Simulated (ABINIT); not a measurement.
Planning a run of ABINIT 10.8.3 on Li2HN (R3m). The input:

```
acell 3*1.0 Angstrom
rprim 
  1.801550854310 1.040125870694 3.032341226900
  -1.801550854310 1.040125870694 3.032341226900
  0.000000000000 -2.080251741389 3.032341226900
ntypat 3
znucl 3 1 7
natom 4
typat 1 1 2 3
xred 
  0.282210000000 0.282210000000 0.282210000000
  0.747246000000 0.747246000000 0.747246000000
  0.088517000000 0.088517000000 0.088517000000
  0.975026000000 0.975026000000 0.975026000000
pp_dirpath "pseudos"
pseudos "Li.upf, H.upf, N.upf"
ecut 36
ngkpt 4 4 4
nshiftk 1
shiftk 0 0 0
kptopt 1
chksymbreak 0
istwfk *1
occopt 1
irdwfk 1
optdriver 4
nband 37
gwcalctyp 10
ecutsigx 36
symsigma 1
nkptgw 13
kptgw 
  0.0000000000 0.0000000000 0.0000000000
  0.2500000000 0.0000000000 0.0000000000
  0.5000000000 0.0000000000 0.0000000000
  0.2500000000 0.2500000000 0.0000000000
  0.5000000000 0.2500000000 0.0000000000
  -0.2500000000 0.2500000000 0.0000000000
  0.5000000000 0.5000000000 0.0000000000
  0.2500000000 0.2500000000 0.2500000000
  0.5000000000 0.2500000000 0.2500000000
  -0.2500000000 0.2500000000 0.2500000000
  0.5000000000 0.5000000000 0.2500000000
  -0.2500000000 0.5000000000 0.2500000000
  0.5000000000 0.5000000000 0.5000000000
bdgw 
  1 10
  1 10
  1 10
  1 10
  1 10
  1 10
  1 10
  1 10
  1 10
  1 10
  1 10
  1 10
  1 10
ecuteps 3.9
irdscr 1
ppmodel 1
irdqps 1
indata_prefix "in"
outdata_prefix "out"
tmpdata_prefix "tmp"
```

```sh
OMP_NUM_THREADS=1 mpirun -n 4 abinit run.abi > log
```

Question: How long will it take on 4 MPI ranks of Arm Neoverse V2, shared host, and how much memory?

It took 18 s; on shared hardware allow 9.1 s to 36 s. Peak host memory was 0.95 GiB.

[Paths, hosts, dates, memory and timing lines, banners, echoed tables and standing remarks are left out of the program output.]

[Logs are printed without paths, hosts, clocks, repeated set-up lines and the standing remarks that a program may print on its own settings, such as how far it seeks lower states.]

[Runs of the session that timed out or met a known fault of the program may be left out.]

[Hosts, paths, dates, database ids (printed as entryN), source tags and the programs' standing remarks are cut or masked in the printed files.]

[G0W0 gaps are taken among the corrected bands and points alone; a level outside them can change the order at an edge.]

[Where the unnamed code stands beside ABINIT at settings called matched, ABINIT's density can come from a denser mesh and the files from another edition; pairs whose starting gaps differed by over 0.03 eV were left out, so agreement reads better than it is.]
